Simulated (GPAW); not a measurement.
# In2Cu: plasmons and their dispersion

Wanted: the plasmon energy of In2Cu and how it moves with q.

Method: DFT, revPBE, plane-wave PAW (GPAW data sets), scalar-relativistic, RPA, finite momentum transfer, in GPAW 26.7.0.

### Step 1. Set-up

Symmetry: I4/mcm, No. 140, tetragonal system. The conventional cell has a = 7.187 Å, b = 7.187 Å, c = 5.101 Å, α = 90.00°, β = 90.00°, γ = 90.00°. Nearest to In lie 2 Cu at 2.73 Å. Cu has 2 Cu at 2.55 Å and 4 In at 2.73 Å nearest. Farther neighbours are not listed.

### Step 2. Ground state

The self-consistent density comes first; it also tells whether there is a gap, which decides the occupations and the need for a Drude term.

This step: DFT, revPBE, plane-wave PAW (GPAW data sets), scalar-relativistic, ground state (GPAW 26.7.0).

The input, gs.py:

```python
from ase import Atoms
from ase.dft.bandgap import bandgap
from gpaw import GPAW, PW, FermiDirac

atoms = Atoms(['In', 'In', 'In', 'In', 'Cu', 'Cu'],
              cell=[[-3.59326900, 3.59326900, 2.55047000],
                    [3.59326900, -3.59326900, 2.55047000],
                    [3.59326900, 3.59326900, -2.55047000]],
              scaled_positions=[[0.65287050, 0.84712950, 0.50000000],
                                [0.34712950, 0.15287050, 0.50000000],
                                [0.84712950, 0.34712950, 0.19425900],
                                [0.15287050, 0.65287050, 0.80574100],
                                [0.50000000, 0.50000000, 0.00000000],
                                [0.00000000, 0.00000000, 0.00000000]],
              pbc=[True, True, True])
atoms.calc = GPAW(mode=PW(450), xc='revPBE', kpts={'size': (6, 6, 6), 'gamma': True},
                  occupations=FermiDirac(0.05), maxiter=150, txt='gs.txt')
print('energy (eV)', atoms.get_potential_energy())
print('Fermi level (eV)', atoms.calc.get_fermi_level())
print('valence electrons', atoms.calc.get_number_of_electrons())
print('gap (eV)', bandgap(atoms.calc, output=None)[0])
print('direct gap (eV)', bandgap(atoms.calc, direct=True, output=None)[0])
atoms.calc.write('gs.gpw')
```

The run is started by

```
> OMP_NUM_THREADS=1 python gs.py
```

Numbers of over 12 decimals in the logs are rounded to 6 here.

What it wrote:

```text
__  _  _
 | _ |_)|_||  |
 |__||  | ||/\| - 26.7.0

Versions:
  Python: 3.12.14
  ASE:    3.29.0
  Numpy:  2.5.5
  Scipy:  1.18.1
  Libxc:  7.0.0

Input parameters:
  mode=PW(ecut=450.000000),
  kpts=MonkhorstPack(size=(6, 6, 6), gamma=True),
  maxiter=150,
  occupations=Occupations(name='fermi-dirac', width=0.05, fixmagmom=False),
  xc=XC(name='revPBE')

Diagonalizing LCAO Hamiltonian
Converting LCAO to pw mode

[...]
|          0 |        -7.650 |     2.000 |
|        ... |               |           |
|         29 |         4.214 |     2.000 |
|         30 |         4.255 |     2.000 |
[...]
|         44 |        10.820 |     0.000 |
|        ... |               |           |
|         48 |        17.878 |     0.000 |

No gap
No difference between direct/indirect transitions

--- standard output ---
energy (eV) -15.489136
Fermi level (eV) 7.052963
valence electrons 74.0
gap (eV) 0.0
direct gap (eV) 0.0
[key lines of the parts left out:]
Converged in 12 steps
Free energy:     -15.500449
dipole moment: (-15.557972, -15.557972, -0.000002)  # |e|*Ang
```

It took 2.1 min on 1 thread of Arm Neoverse V2, shared host; peak memory 0.27 GiB.

Read-outs, printed or worked out from the files:

* energy: -15.49 eV
* Fermi energy: 7.053 eV
* electrons: 74

There are states at the Fermi level within the smearing, so the occupations stay smeared.

### Step 3. Bands for the response

The response needs many more empty bands than the density does.

This step: DFT, revPBE, plane-wave PAW (GPAW data sets), scalar-relativistic, bands at fixed density (GPAW 26.7.0).

The input, nscf.py:

```python
from ase.dft.bandgap import bandgap
from gpaw import GPAW, FermiDirac

calc = GPAW('gs.gpw').fixed_density(kpts={'size': (8, 8, 8), 'gamma': True}, nbands=86, convergence={'bands': 80},
                                    occupations=FermiDirac(0.05), txt='nscf.txt')
print('gap (eV)', bandgap(calc, output=None)[0])
print('direct gap (eV)', bandgap(calc, direct=True, output=None)[0])
print('top band over the Fermi level (eV)', min(calc.get_eigenvalues(kpt=k)[79] for k in range(len(calc.get_ibz_k_points()))) - calc.get_fermi_level())
calc.write('full.gpw', mode='all')
```

The run is started by

```
> OMP_NUM_THREADS=1 python nscf.py
```

What it wrote:

```text
Diagonalizing LCAO Hamiltonian
Converting LCAO to pw mode
convergence criteria:
- Maximum integral of absolute [eigenst]ate change: 4e-08 eV^2 / valence electron
maximum number of iterations: 150

SCF iterations
|iter     |      energy | eigst |  dens |
|iter:   1||             | +3.02 |       |
|iter:   2||             | +1.74 |       |
|iter:   3||             | +0.93 |       |
[...]
|iter:  21||             | -7.06 |       |
|iter:  22||             | -7.35 |       |
|iter:  23||             | -7.65c|       |
SCF steps: 23
  __  _  _
 | _ |_)|_||  |
 |__||  | ||/\| - 26.7.0

Versions:
  Python: 3.12.14
  ASE:    3.29.0
  Numpy:  2.5.5
  Scipy:  1.18.1
  Libxc:  7.0.0

Input parameters:
  mode=PW(ecut=450.000000),
  convergence={'bands': 80},
  gpts=array([28, 28, 28]),
  kpts=MonkhorstPack(size=(8, 8, 8), gamma=True),
  maxiter=150,
  nbands=86,
  occupations=Occupations(name='fermi-dirac', width=0.05, fixmagmom=False),
  parallel={},
  xc=XC(name='revPBE')

--- standard output ---
gap (eV) 0.0
direct gap (eV) 0.0
top band over the Fermi level (eV) 20.732611
```

Elapsed: 12 min, on 1 thread; peak memory 0.56 GiB.

### Step 4. Loss at finite momentum

At finite momentum transfer the loss function −Im 1/ε shows plasmons and single-particle transitions.

This step: DFT, revPBE, plane-wave PAW (GPAW data sets), scalar-relativistic, RPA, finite momentum transfer (GPAW 26.7.0).

The input, eels.py:

```python
import numpy as np
from gpaw.response.df import DielectricFunction

df = DielectricFunction('full.gpw', frequencies={'type': 'nonlinear', 'domega0': 0.03, 'omega2': 8},
                        ecut=50,
                        eta=0.1,
                        nbands=80,
                        txt='df.txt')
for i, q_c in enumerate([[0.1250000000, 0.0000000000, 0.0000000000], [0.3750000000, 0.0000000000, 0.0000000000], [0.5000000000, 0.0000000000, 0.0000000000], [0.7500000000, 0.0000000000, 0.0000000000], [1.0000000000, 0.0000000000, 0.0000000000]]):
    df.get_eels_spectrum(xc='RPA', q_c=np.array(q_c), filename=f'eels_{i}.csv')
```

The run is started by

```
> OMP_NUM_THREADS=1 python eels.py
```

What it wrote:

```text
Using integrator: PointIntegrator
NonLinearFrequencyDescriptor(from 0.000 to 38.575 eV, 430 points)
Nonperiodic BCs:  [False False False]
Using integrator: PointIntegrator
NonLinearFrequencyDescriptor(from 0.000 to 38.575 eV, 430 points)
Nonperiodic BCs:  [False False False]
Using integrator: PointIntegrator

Calculating chi0 body with:
    Ground state adapter containing:
    Number of spins: 1
    Number of kpoints: 512
    Number of irreducible kpoints: 78
    Number of completely occupied states: 34
    Number of partially occupied states: 40

    Linear response parametrization:
    q_c: [0.125, 0.0, 0.0]
    Number of frequency points: 430
    Planewave cutoff: 50.0
    Number of bands: 80
    Number of planewaves: 101
    Broadening (eta): 0.1

Integrating chi0 body.

Symmetries of q_c:
    Direct symmetries (Uq -> q): 1
    Indirect symmetries (TUq -> q): 0
In total 1 allowed symmetries.

  ( 1  0  0)
  ( 0  1  0)
  ( 0  0  1)

512 groups of equivalent kpoints. 0.0% reduction.

Integral kind: spectral function
```

Wall time 17 min (1 thread); peak memory 0.52 GiB.

Read-outs, printed or worked out from the files:

- centre of weight of the strongest loss peak in the window: 11.84 eV

The loss function −Im 1/ε(q,E) has structure finer than the step of the table below, so its rows give means over 1 eV, whole bins alone (the curve runs from 0 to 20.7 eV). Peaks (eV: height): q = 0.19 Å⁻¹ 11.7: 3.47; q = 0.57 Å⁻¹ 12.9: 2.70; q = 0.76 Å⁻¹ 14.0: 2.12.

The momentum lies along (0.00, 0.58, 0.82); shown as far as the bands summed reach, 21 eV; sum at mesh points, not converged in k. Loss function −Im 1/ε(q,E) against energy loss; means over each step:

| energy loss (eV) | q = 0.19 Å⁻¹ | q = 0.57 Å⁻¹ | q = 0.76 Å⁻¹ |
| --- | --- | --- | --- |
| 1 | 0.00827 | 0.0173 | 0.0191 |
| 2 | 0.0142 | 0.0353 | 0.0412 |
| 3 | 0.0254 | 0.0537 | 0.0599 |
| 4 | 0.0422 | 0.0726 | 0.0859 |
| 5 | 0.0626 | 0.0860 | 0.110 |
| 6 | 0.0911 | 0.104 | 0.123 |
| 7 | 0.140 | 0.127 | 0.160 |
| 8 | 0.201 | 0.160 | 0.210 |
| 9 | 0.366 | 0.263 | 0.248 |
| 10 | 0.880 | 0.403 | 0.391 |
| 11 | 2.28 | 0.852 | 0.482 |
| 12 | 3.19 | 1.77 | 0.733 |
| 13 | 1.84 | 2.51 | 1.39 |
| 14 | 0.902 | 1.54 | 1.93 |
| 15 | 0.727 | 0.972 | 1.30 |
| 16 | 0.876 | 1.05 | 1.26 |
| 17 | 0.832 | 0.965 | 1.13 |
| 18 | 0.823 | 0.938 | 1.07 |
| 19 | 0.863 | 0.918 | 0.999 |
| 20 | 0.925 | 0.970 | 1.04 |

### Step 5. What came out

```
centre of weight of the strongest loss peak in the window (loss at finite momentum, q = 0.19 per Å) : 11.8 eV
```

What this shows: At q = 0.19 Å⁻¹ the loss function has distinct maxima near 11.7 eV, 16.0 eV, 17.2 eV and 19.7 eV. Loss at finite momentum: the centre of weight of the main loss peak, taken over the points above half height, moves from 11.8 eV at q = 0.19 Å⁻¹ to 14.3 eV at 0.76 Å⁻¹. Heights and fine structure depend on the k-mesh and the broadening typed. The window ends at 21 eV, and stronger loss can lie above it. Besides steps told in other documents, this task had 1 step that the program refused or didn't finish; those not told in a step above aren't shown.

[Machine, clock and banner lines and Python warnings are left out of the logs.]

[Logs are printed without paths, hosts, clocks, repeated set-up lines and the standing remarks that a program may print on its own settings, such as how far it seeks lower states.]

[Hosts, paths, dates, database ids (printed as entryN), source tags and the programs' standing remarks are cut or masked in the printed files.]
